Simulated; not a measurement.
## GaN (P6_3mc): a band-gap study from PBE to G0W0 at the band limit

Aim: a best estimate of the quasiparticle gap of GaN (P6_3mc), with each correction and its cost laid out.

Program: an electronic-structure code. Level of theory: density functionals, hybrids, G0W0, plane waves, PAW. Results are calculated unless marked as measured.

The database entry behind the starting cell differs from later determinations by our own check (about 0.3 % short, ideal inner coordinate), so it need not match the best structure at ambient conditions.

## Step 1: Set-up

The structure is hexagonal, space group P6_3mc (No. 186). The conventional cell has a = 3.180 Å, b = 3.180 Å, c = 5.166 Å, α = 90.00°, β = 90.00°, γ = 120.00°. Nearest to Ga lie 4 N at 1.94 to 1.95 Å. N has 4 Ga at 1.94 to 1.95 Å nearest. Farther neighbours and most contacts between anions are not listed.

The cell and positions come from the Crystallography Open Database and are kept as given unless a step says otherwise. The default PAW set here is soft_2. Its files were made with PBE.

## Step 2: PBE bands

Levels along a band path, at the cheap level, show where the edges lie and whether the meshes to come will hold them.

This step: DFT, PBE, plane waves, PAW.

The input, input.yaml:

```yaml
crystal:
  lattice:
    - [3.18, 0.0, 0.0]
    - [-1.59, 2.753960784, 0.0]
    - [0.0, 0.0, 5.166]
  atoms:
    - { symbol: Ga, position: [0.3333333333, 0.6666666667, 0.0] }
    - { symbol: Ga, position: [0.6666666667, 0.3333333333, 0.5] }
    - { symbol: "N", position: [0.3333333333, 0.6666666667, 0.375] }
    - { symbol: "N", position: [0.6666666667, 0.3333333333, 0.875] }
kpoints:
  mp_grid: { grid: [12, 12, 4] }
  band_path:
    path:
      - [[0.0, 0.0, 0.0], [0.5, 0.0, 0.0], [0.33333333, 0.33333333, 0.0], [0.0, 0.0, 0.0], [0.0, 0.0, 0.5], [0.5, 0.0, 0.5], [0.33333333, 0.33333333, 0.5], [0.0, 0.0, 0.5]]
      - [[0.5, 0.0, 0.5], [0.5, 0.0, 0.0]]
      - [[0.33333333, 0.33333333, 0.5], [0.33333333, 0.33333333, 0.0]]
    npoints: 10
hamiltonian:
  xc: pbe
scf:
  occupations: { method: fermi_dirac, width: 0.02 }
  n_extra_bands: 5
output:
  eigenvalues: true
  write_density: true
  write_potential: true
  elf: true
  volumetric_format: npy
```

On the command line:

```sh
$ dft run input.yaml --threads 3 --pin off --max-ram 92160MiB --backend cuda --events-out ev --progress --plain --runs-dir out --devices 1 --max-vram 13GiB  # rebuilt from the run's record
```

Numbers of over 12 decimals in the logs are rounded to 6 here.

Log:

```text
scf.n_extra_bands = 5 over 18 filled bands (N_el = 36.0): the run solves 23 bands
GPUs: using 1 of 1 available (devices: 1).
Engine: dft, x86_64-unknown-linux-gnu
Pseudopotentials: kind: paw
Pseudopotential: Ga, paw, valence charge 13, recommended cutoff 420 eV (normal), Ga.paw
Pseudopotential: N, paw, valence charge 5, recommended cutoff 420 eV (normal), N.paw
Functional definition: PBE
  parameter kappa = 0.804
  parameter beta = 0.066725
  exchange = pbe_x(kappa = kappa, mu = beta*pi^2/3)
  correlation = pbe_c(beta = beta)
device memory: the entry about to start is reckoned to put 1.6 GiB on a device that reports 26.6 GiB free (of which the cap on the GPU budget leaves the run 13.0 GiB)
GPU FFT provider: cuFFT
GPU libraries: cuBLAS 13.8.2, cuFFT 12.4.0, cuSOLVER 12.3.4
Crystal: 4 atoms, lattice volume = 45.242 Å³
Basis set: ecut = 420 eV, 881 PW (Γ)
Bands: 23, of which v1, the nominal top of the filled ones, is band 18 counted from 1 (17 counted from 0)
Symmetry: 12 space group operations
Space group: P63mc (ITA 186), of the structure as read, at distance tolerance 3.6e-5 Å
k-points: 57 of 576 (time reversal used)
Non-local potential: Ga, projectors of the file, l = 0: 2, l = 1: 2, l = 2: 3, l = 3: 1
Non-local potential: N, projectors of the file, l = 0: 2, l = 1: 2, l = 2: 1
PAW form: soft (Blöchl's): semilocal exchange-correlation on the pseudo side does not see the compensation charge
PAW one-centre angular grid: Ga, 590 points (default); XC on 64 Gauss nodes
PAW one-centre angular grid: N, 110 points (default); XC on 64 Gauss nodes
Initial density: superposition of atomic densities (neutral atoms: chi_scale 0, normalization atom), corrected by the library's trained network
Initial wavefunctions: pseudopotential atomic-orbital guess
GPU buffer pool allocated for 20736 grid points (all kernels)
GPU transforms: local potential and band sums: pruned to the plane-wave sphere, on 24×24×36
Functional: x = pbe(κ = 0.804, μ = 0.219515), c = pbe(β = 0.066725)
SCF iter   1: F=—  HF=-8335.795352 eV  |F-HF|=—  |Δ(HF+E_count)|=         —  Δρ=8.55e-4  dr2=1.88e-4  ethr=1.77e-3  ⟨swp⟩=4.6  Hψ=5376  notcnv=0
preconditioner: auto → Resta (q_TF=auto, 2.626 Å⁻¹)  ε∞=4.7  [insulator: Δε(μ)=1.958 eV  Ē_g=17.276 eV  σ=0.020 eV  W_gap=1.00  n_scr=22 (ndim 8)  ℏωp=33.1 eV  f_vac=0.008  D(μ)=0.00/eV (n_scr^D=0)  ε∞_Penn≈4.7]
SCF iter   2: F=—  HF=-8335.796039 eV  |F-HF|=—  |Δ(HF+E_count)|=   6.87e-4  Δρ=4.01e-4  dr2=2.50e-5  ethr=5.23e-7  ⟨swp⟩=2.1  Hψ=2902  notcnv=0  defer=2
SCF iter   3: F=—  HF=-8335.796260 eV  |F-HF|=—  |Δ(HF+E_count)|=   2.22e-4  Δρ=1.88e-4  dr2=6.73e-6  ethr=6.94e-8  ⟨swp⟩=2.0  Hψ=2186  notcnv=0  defer=3
SCF iter   4: F=—  HF=-8335.796289 eV  |F-HF|=—  |Δ(HF+E_count)|=   2.84e-5  Δρ=5.42e-5  dr2=9.02e-7  ethr=1.87e-8  ⟨swp⟩=2.0  Hψ=2257  notcnv=0  defer=3
iter 5 did not close the SCF: its close was put off for the readings that it lacked (scf_convergence_deferred on its scf_iter line)
SCF iter   5: F=-8335.796292 eV  HF=-8335.796291 eV  |F-HF|=2.36e-7  |Δ(HF+E_count)|=   2.45e-6  Δρ=1.84e-5  dr2=9.27e-8  ethr=2.50e-9  ⟨swp⟩=2.0  Hψ=2278  notcnv=0  defer=3
SCF iter   6: F=-8335.796292 eV  HF=-8335.796292 eV  |F-HF|=4.11e-9  |Δ(HF+E_count)|=   2.55e-7  Δρ=3.76e-6  dr2=5.78e-9  ethr=2.57e-10  ⟨swp⟩=3.4  Hψ=4642  notcnv=0
SCF 1 converged in 6 iterations: F = -8335.796292 eV  dr2 = 5.78e-9
[...]
device memory: the entry about to start is reckoned to put 1.8 GiB on a device that reports 26.6 GiB free (of which the cap on the GPU budget leaves the run 13.0 GiB)
NSCF: frozen V_eff on 93 k-points, pencils in batches of 32, up to order 104
SCF converged after 6 iterations
Free energy (F): -8335.796292 eV
Harris-Foulkes:  -8335.796292 eV  (|F-HF|=4.11e-9)
Internal energy: -8335.796292 eV  (E = F + TS)
E sigma→0 (E₀):  -8335.796292 eV
Fermi energy:    10.842505 eV
--- Per-component energies (eV) ---
  E_band       = -5.329166
  E_kinetic    = 495.401862
  E_local      = -3888.974273  (includes V_loc(G=0)·N_el)
  E_nonlocal   = 948.897434
  E_hartree    = 1791.442610
  E_xc         = -257.979644
  E_vxc        = -268.793487  (∫ρ·V_xc dr)
  E_paw        = -4240.757606  (= ΣΔE_a)
  E_vpaw       = -874.746175  (= ΣTr[D̂ρ^β])
  E_aug_tail   = 0.000054  (compensation charges beyond the density's cutoff)
  E_ewald      = -3183.826728
  E_smearing   = -0.000000  (= −TS)
  E_closure    = 0.000000  (closes the sum)
  Σ components = -8335.796292   (vs F -8335.796292, Δ=0.00e0)
--- Band table (eV; the first three rows and the last of 57) ---
  k-point 0: bands = [... 14 lower, 8.7900, 9.7924, 9.8517, 9.8517, 11.8162, 14.1547, 19.1049, 19.7819, ... 1 higher]
  k-point 1: bands = [... 14 lower, 8.9381, 8.9381, 9.6892, 9.6892, 13.0042, 14.2600, 18.7155, 19.4885, ... 1 higher]
  k-point 2: bands = [... 14 lower, 9.3071, 9.3071, 9.3071, 9.3071, 14.1426, 14.1426, 18.3976, 18.3976, ... 1 higher]
  k-point 56: bands = [... 14 lower, 5.6263, 5.6263, 8.3451, 8.3451, 16.3472, 16.3472, 17.1815, 17.1815, ... 1 higher]
```

It took 6.8 s on 1 × NVIDIA H100 80GB HBM3 (shared by 6 runs) with 3 threads of AMD EPYC 7R13 (Zen 3), shared host; peak memory 0.91 GiB.

In the SCF lines HF is the Harris–Foulkes energy and dr2 the Hartree energy of the density residual, in eV; the loop may stop once dr2 is under the threshold and the program's other checks hold. Hψ counts applications of the Hamiltonian.

Numbers from this step:

| Quantity | Value |
| --- | --- |
| filled bands | 18 |
| gap | 1.964 eV |
| valence top at | Γ |
| conduction bottom at | Γ |
| least direct gap | 1.964 eV |

The gap is direct, at Γ.

The electronic bands at the labelled points (eV, zero at the top of the highest nominally filled band):

```tsv
point	band 15	band 16	band 17	band 18	band 19	band 20	band 21	band 22
Γ	-1.06	-0.06	0.00	0.00	1.96	4.30	9.25	9.93
halfway	-2.87	-2.02	-0.75	-0.49	4.34	5.98	7.40	8.57
M	-4.27	-2.78	-2.26	-0.99	5.08	5.61	6.08	8.67
halfway	-4.29	-3.58	-2.42	-1.88	5.60	6.65	6.67	8.51
K	-5.34	-3.04	-3.04	-2.72	5.13	7.87	7.87	8.44
halfway	-3.69	-2.42	-1.02	-0.94	4.98	6.92	7.30	7.68
Γ	-1.06	-0.06	0.00	0.00	1.96	4.30	9.25	9.93
halfway	-0.91	-0.91	-0.16	-0.16	3.15	4.41	8.86	9.64
A	-0.54	-0.54	-0.54	-0.54	4.29	4.29	8.55	8.55
halfway	-2.10	-2.10	-1.31	-1.31	5.27	5.27	7.70	7.70
L	-1.96	-1.96	-1.93	-1.93	4.43	4.43	7.84	7.84
halfway	-3.23	-3.23	-1.62	-1.62	5.40	5.40	8.17	8.17
H	-4.23	-4.23	-1.51	-1.51	6.50	6.50	7.33	7.33
halfway	-2.14	-2.14	-1.83	-1.83	5.70	5.70	7.71	7.71
A	-0.54	-0.54	-0.54	-0.54	4.29	4.29	8.55	8.55
jump to L	-1.96	-1.96	-1.93	-1.93	4.43	4.43	7.84	7.84
halfway	-3.34	-2.55	-1.73	-1.29	4.34	5.12	7.61	7.91
M	-4.27	-2.78	-2.26	-0.99	5.08	5.61	6.08	8.67
jump to H	-4.23	-4.23	-1.51	-1.51	6.50	6.50	7.33	7.33
halfway	-5.04	-3.23	-2.23	-2.23	5.89	7.26	7.26	8.22
K	-5.34	-3.04	-3.04	-2.72	5.13	7.87	7.87	8.44
```

Valence density in the ac plane at fractional y = 0.333, with atoms of Ga and N within 0.2 Å of it. It is the smooth field of the valence electrons, not physical close to the nuclei.

Ten steps, logarithmic in the rise over the least value, from '0' (0 e/Å³) to '9' (45 e/Å³):
```
1111111123333221
1100011234444321
1000011234444321
1000001234444321
0000001123444321
0000000123333211
0000000112222110
0000000011121100
0000000011121100
0000000112332210
0000000124665311
0000001246897421
1000001247998521
1111111246897421
1111111124665321
1111111112332211
1111111011111100
0011100000000000
0000000000000000
0000000000000000
0000000000000000
0000000000000000
0000000000000000
0000000000000000
0011100111111110
1111111112222211
```
Columns run along a (3.2 Å), rows up along c (5.2 Å). Atoms in or near the plane, at fractional coordinates: Ga at (0.67, 0.50), N at (0.67, 0.88).

ELF in the ac plane at fractional y = 0.333, with atoms of Ga and N within 0.2 Å of it. It is the smooth field of the valence electrons, not physical close to the nuclei.

Ten even steps from '0' (0.00) to '9' (0.83):
```
4222236899889997
5222247997446998
5322248996104898
6311257996215898
5211247998768998
4210136899999986
2100124689999875
1000012455665543
1000012223333222
1111112222111222
2222222210000122
2344322210000022
3455533210120012
4677643210000022
5777753210000123
5777764322112223
6777764322222224
5666654322222223
4556543211111123
2344432110000011
1233221100000001
1122211100000001
1122111112222211
2222222345555432
2222223578888764
3222224799999985
```
Columns run along a (3.2 Å), rows up along c (5.2 Å). Atoms in or near the plane, at fractional coordinates: Ga at (0.67, 0.50), N at (0.67, 0.88).

## Step 3: LDA

A second semilocal functional shows how much of the gap hangs on that choice alone.

This step: DFT, LDA, plane waves, PAW.

The input, input.yaml:

```yaml
crystal:
  lattice:
    - [3.18, 0.0, 0.0]
    - [-1.59, 2.753960784, 0.0]
    - [0.0, 0.0, 5.166]
  atoms:
    - { symbol: Ga, position: [0.3333333333, 0.6666666667, 0.0] }
    - { symbol: Ga, position: [0.6666666667, 0.3333333333, 0.5] }
    - { symbol: "N", position: [0.3333333333, 0.6666666667, 0.375] }
    - { symbol: "N", position: [0.6666666667, 0.3333333333, 0.875] }
kpoints:
  mp_grid: { grid: [12, 12, 4] }
  band_path:
    path:
      - [0.0, 0.0, 0.0]
      - [0.5, 0.0, 0.0]
      - [0.33333333, 0.33333333, 0.0]
      - [0.0, 0.0, 0.5]
      - [0.5, 0.0, 0.5]
      - [0.33333333, 0.33333333, 0.5]
    npoints: 1
hamiltonian:
  xc: lda
scf:
  occupations: { method: fixed }
  n_extra_bands: 5
output:
  eigenvalues: true
```

Log:

```text
[...]
GPUs: using 1 of 1 available (devices: 1).
[...]
GPU FFT provider: cuFFT
GPU libraries: cuBLAS 13.8.2, cuFFT 12.4.0, cuSOLVER 12.3.4
Crystal: 4 atoms, lattice volume = 45.242 Å³
Basis set: ecut = 420 eV, 881 PW (Γ)
Bands: 23, of which v1, the nominal top of the filled ones, is band 18 counted from 1 (17 counted from 0)
Symmetry: 12 space group operations
[...]
--- Band table (eV; the first three rows and the last of 57) ---
  k-point 0: bands = [... 14 lower, 8.4072, 9.4189, 9.4814, 9.4814, 11.4542, 13.6770, 18.5808, 19.2212, ... 1 higher]
  k-point 1: bands = [... 14 lower, 8.5565, 8.5565, 9.3165, 9.3165, 12.6165, 13.7907, 18.1925, 18.9260, ... 1 higher]
  k-point 2: bands = [... 14 lower, 8.9297, 8.9297, 8.9297, 8.9297, 13.7110, 13.7110, 17.8566, 17.8566, ... 1 higher]
  k-point 56: bands = [... 14 lower, 5.1985, 5.1985, 7.9566, 7.9566, 15.8585, 15.8585, 16.6684, 16.6684, ... 1 higher]
[key lines of the parts left out:]
SCF converged after 7 iterations
Free energy (F): -8164.172853 eV
Fermi energy:    9.481432 eV
```

It took 3.7 s on 1 × NVIDIA H100 80GB HBM3 (shared by 6 runs) with 3 threads; peak memory 0.89 GiB.

Numbers from this step:

* gap: 1.973 eV
* valence top at: Γ
* conduction bottom at: Γ
* least direct gap: 1.973 eV

The gap stands +0.01 eV against PBE.

## Step 4: PBE+SOC

Spin-orbit coupling can split or shift the edges; a non-collinear run measures by how much.

This step: DFT, PBE with spin-orbit coupling, plane waves, PAW.

Changes to input.yaml since step 3:

```diff
@@ -22,7 +22,14 @@
 hamiltonian:
-  xc: lda
+  xc: pbe
 scf:
   occupations: { method: fixed }
-  n_extra_bands: 5
+  n_extra_bands: 10
+magnetization:
+  noncollinear: true
+  spin_orbit: true
 output:
   eigenvalues: true
+  write_density: true
+  write_potential: true
+  elf: true
+  volumetric_format: npy
```

Log:

```text
[...]
GPUs: using 1 of 1 available (devices: 1).
[...]
non-collinear run that drives no moment, with spin-orbit: no starting moment large enough to seed its density (crystal.atoms[].spin), no starting occupations that ask for one, no magnetisation constraint and no magnetic field, so the semilocal B_xc is pinned to zero
[...]
GPU FFT provider: cuFFT
[...]
k-point 0: bands = [... 32 lower, 9.8490, 9.8490, 9.8545, 9.8545, 11.8161, 11.8161, 14.1544, 14.1544, ... 6 higher]
  k-point 1: bands = [... 32 lower, 9.6835, 9.6835, 9.6939, 9.6939, 13.0037, 13.0037, 14.2595, 14.2595, ... 6 higher]
  k-point 2: bands = [... 32 lower, 9.3157, 9.3157, 9.3157, 9.3157, 14.1418, 14.1418, 14.1418, 14.1418, ... 6 higher]
  k-point 56: bands = [... 32 lower, 8.3409, 8.3409, 8.3476, 8.3476, 16.3333, 16.3333, 16.3590, 16.3590, ... 6 higher]
[key lines of the parts left out:]
SCF converged after 8 iterations
Magnetization: |M| = 0.0000 μB,  M = (+0.0000, +0.0000, +0.0000) μB
Free energy (F): -8335.957556 eV
Fermi energy:    9.854495 eV
```

The job ended after 10 s (1 × NVIDIA H100 80GB HBM3 (shared by 6 runs) with 3 threads; peak memory 0.99 GiB; 20 s of CPU time).

Numbers from this step:

| Quantity | Value |
| --- | --- |
| gap | 1.962 eV |
| valence top at | Γ |
| conduction bottom at | Γ |
| least direct gap | 1.962 eV |

The gap is that of PBE.

## Step 5: r2SCAN

The meta-GGA depends on the orbitals through the kinetic-energy density, which usually opens the gap somewhat.

This step: DFT, r2SCAN, plane waves, PAW.

Changes to input.yaml since step 4:

```diff
@@ -22,9 +22,6 @@
 hamiltonian:
-  xc: pbe
+  xc: r2scan
 scf:
   occupations: { method: fixed }
-  n_extra_bands: 10
-magnetization:
-  noncollinear: true
-  spin_orbit: true
+  n_extra_bands: 5
 output:
```

Log:

```text
[...]
GPUs: using 1 of 1 available (devices: 1).
[...]
GPU FFT provider: cuFFT
GPU libraries: cuBLAS 13.8.2, cuFFT 12.4.0, cuSOLVER 12.3.4
Crystal: 4 atoms, lattice volume = 45.242 Å³
Basis set: ecut = 500 eV, 1129 PW (Γ), exchange–correlation on 96×96×160 points (64 copies of the dense FFT grid, shifted against one another)
[...]
--- Band table (eV; the first three rows and the last of 57) ---
  k-point 0: bands = [... 14 lower, 8.4821, 9.5166, 9.5749, 9.5749, 11.9581, 14.4329, 19.5832, 20.1804, ... 1 higher]
  k-point 1: bands = [... 14 lower, 8.6354, 8.6354, 9.4082, 9.4082, 13.1570, 14.5342, 19.1668, 19.9297, ... 1 higher]
  k-point 2: bands = [... 14 lower, 9.0150, 9.0150, 9.0150, 9.0150, 14.3763, 14.3763, 18.8236, 18.8236, ... 1 higher]
  k-point 56: bands = [... 14 lower, 5.2595, 5.2595, 8.0230, 8.0230, 16.6657, 16.6657, 17.4505, 17.4505, ... 1 higher]
[key lines of the parts left out:]
SCF converged after 7 iterations
Free energy (F): -8352.771817 eV
Fermi energy:    9.574909 eV
```

Run time: 6 s. Hardware: 1 × NVIDIA H100 80GB HBM3 (shared by 6 runs) with 3 threads; peak memory 0.96 GiB.

Numbers from this step:

```yaml
gap: 2.383 eV
valence_top_at: Γ
conduction_bottom_at: Γ
least_direct_gap: 2.383 eV
```

The gap stands +0.42 eV against PBE.

## Step 6: HSE06

The screened hybrid is the usual rung above semilocal functionals: a quarter of exact exchange, cut off beyond a few ångström.

This step: DFT, HSE06, plane waves, PAW.

Changes to input.yaml since step 5:

```diff
@@ -11,3 +11,3 @@
 kpoints:
-  mp_grid: { grid: [12, 12, 4] }
+  mp_grid: { grid: [6, 6, 4] }
   band_path:
@@ -22,3 +22,3 @@
 hamiltonian:
-  xc: r2scan
+  xc: hse06
 scf:
@@ -28,5 +28 @@
   eigenvalues: true
-  write_density: true
-  write_potential: true
-  elf: true
-  volumetric_format: npy
```

Log:

```text
[...]
GPUs: using 1 of 1 available (devices: 1).
[...]
davidson cushion auto → on  (no smearing: the cushion is to keep the highest requested band from converging to the state above it; pin scf.eigensolver.cushion to override)
[...]
GPU FFT provider: cuFFT
GPU libraries: cuBLAS 13.8.2, cuFFT 12.4.0, cuSOLVER 12.3.4
Crystal: 4 atoms, lattice volume = 45.242 Å³
Basis set: ecut = 420 eV, 881 PW (Γ)
[...]
Fermi energy:    9.018836 eV
[...]
--- Band table (eV; the first three rows and the last of 21) ---
  k-point 0: bands = [... 14 lower, 7.8713, 8.9611, 9.0188, 9.0188, 12.2519, 14.7546, 20.0338, 20.5256, ... 1 higher]
  k-point 1: bands = [... 14 lower, 8.0311, 8.0311, 8.8427, 8.8427, 13.4451, 14.8673, 19.5832, 20.2557, ... 1 higher]
  k-point 2: bands = [... 14 lower, 8.4292, 8.4292, 8.4292, 8.4292, 14.7230, 14.7230, 19.1655, 19.1655, ... 1 higher]
  k-point 20: bands = [... 14 lower, 4.4756, 4.4756, 7.4071, 7.4071, 16.9825, 16.9825, 17.7351, 17.7351, ... 1 higher]
[key lines of the parts left out:]
Free energy (F): -8336.816661 eV
```

Elapsed: 23 s, on 1 × NVIDIA H100 80GB HBM3 (shared by 6 runs) with 3 threads; peak memory 1.4 GiB; 29 s of CPU time.

This step gave:

```yaml
gap: 3.233 eV
valence_top_at: Γ
conduction_bottom_at: Γ
least_direct_gap: 3.233 eV
```

The gap stands +1.27 eV against PBE.

## Step 7: PBE0

PBE0 differs from HSE06 by long-range exchange, so the pair shows what that tail is worth.

This step: DFT, PBE0, plane waves, PAW.

Changes to input.yaml since step 6:

```diff
@@ -22,3 +22,3 @@
 hamiltonian:
-  xc: hse06
+  xc: pbe0
 scf:
```

Log:

```text
[...]
GPUs: using 1 of 1 available (devices: 1).
[...]
GPU FFT provider: cuFFT
GPU libraries: cuBLAS 13.8.2, cuFFT 12.4.0, cuSOLVER 12.3.4
Crystal: 4 atoms, lattice volume = 45.242 Å³
Basis set: ecut = 420 eV, 881 PW (Γ)
Bands: 23, of which v1, the nominal top of the filled ones, is band 18 counted from 1 (17 counted from 0)
Symmetry: 12 space group operations
[...]
k-points: 21 of 144 (time reversal used)
[...]
Fermi energy:    8.644341 eV
[...]
--- Band table (eV; the first three rows and the last of 21) ---
  k-point 0: bands = [... 14 lower, 7.4854, 8.5898, 8.6443, 8.6443, 12.5707, 15.1089, 20.4238, 20.9039, ... 1 higher]
  k-point 1: bands = [... 14 lower, 7.6459, 7.6459, 8.4644, 8.4644, 13.7857, 15.2230, 19.9717, 20.6331, ... 1 higher]
  k-point 2: bands = [... 14 lower, 8.0462, 8.0462, 8.0462, 8.0462, 15.0822, 15.0822, 19.5472, 19.5472, ... 1 higher]
  k-point 20: bands = [... 14 lower, 4.0555, 4.0555, 7.0181, 7.0181, 17.3523, 17.3523, 18.1128, 18.1128, ... 1 higher]
[key lines of the parts left out:]
Free energy (F): -8337.027132 eV
```

Elapsed: 15 s, on 1 × NVIDIA H100 80GB HBM3 (shared by 6 runs) with 3 threads; peak memory 1.4 GiB; 23 s of CPU time.

Numbers from this step:

| Property | Result |
| --- | --- |
| gap | 3.926 eV |
| valence top at | Γ |
| conduction bottom at | Γ |
| least direct gap | 3.926 eV |

The gap stands +1.96 eV against PBE.

(Continued in part 2 of 3.)

[Paths, hosts, dates, memory and timing lines, banners, echoed tables and standing remarks are left out of the program output.]

[Logs are printed without paths, hosts, clocks, repeated set-up lines and the standing remarks that a program may print on its own settings, such as how far it seeks lower states.]

[Runs of the session that timed out or met a known fault of the program may be left out.]

[Cells called generated may have been cut or substituted from an entry of the Crystallography Open Database or the Materials Project.]

[Hosts, paths, dates, database ids (printed as entryN), source tags and the programs' standing remarks are cut or masked in the printed files.]
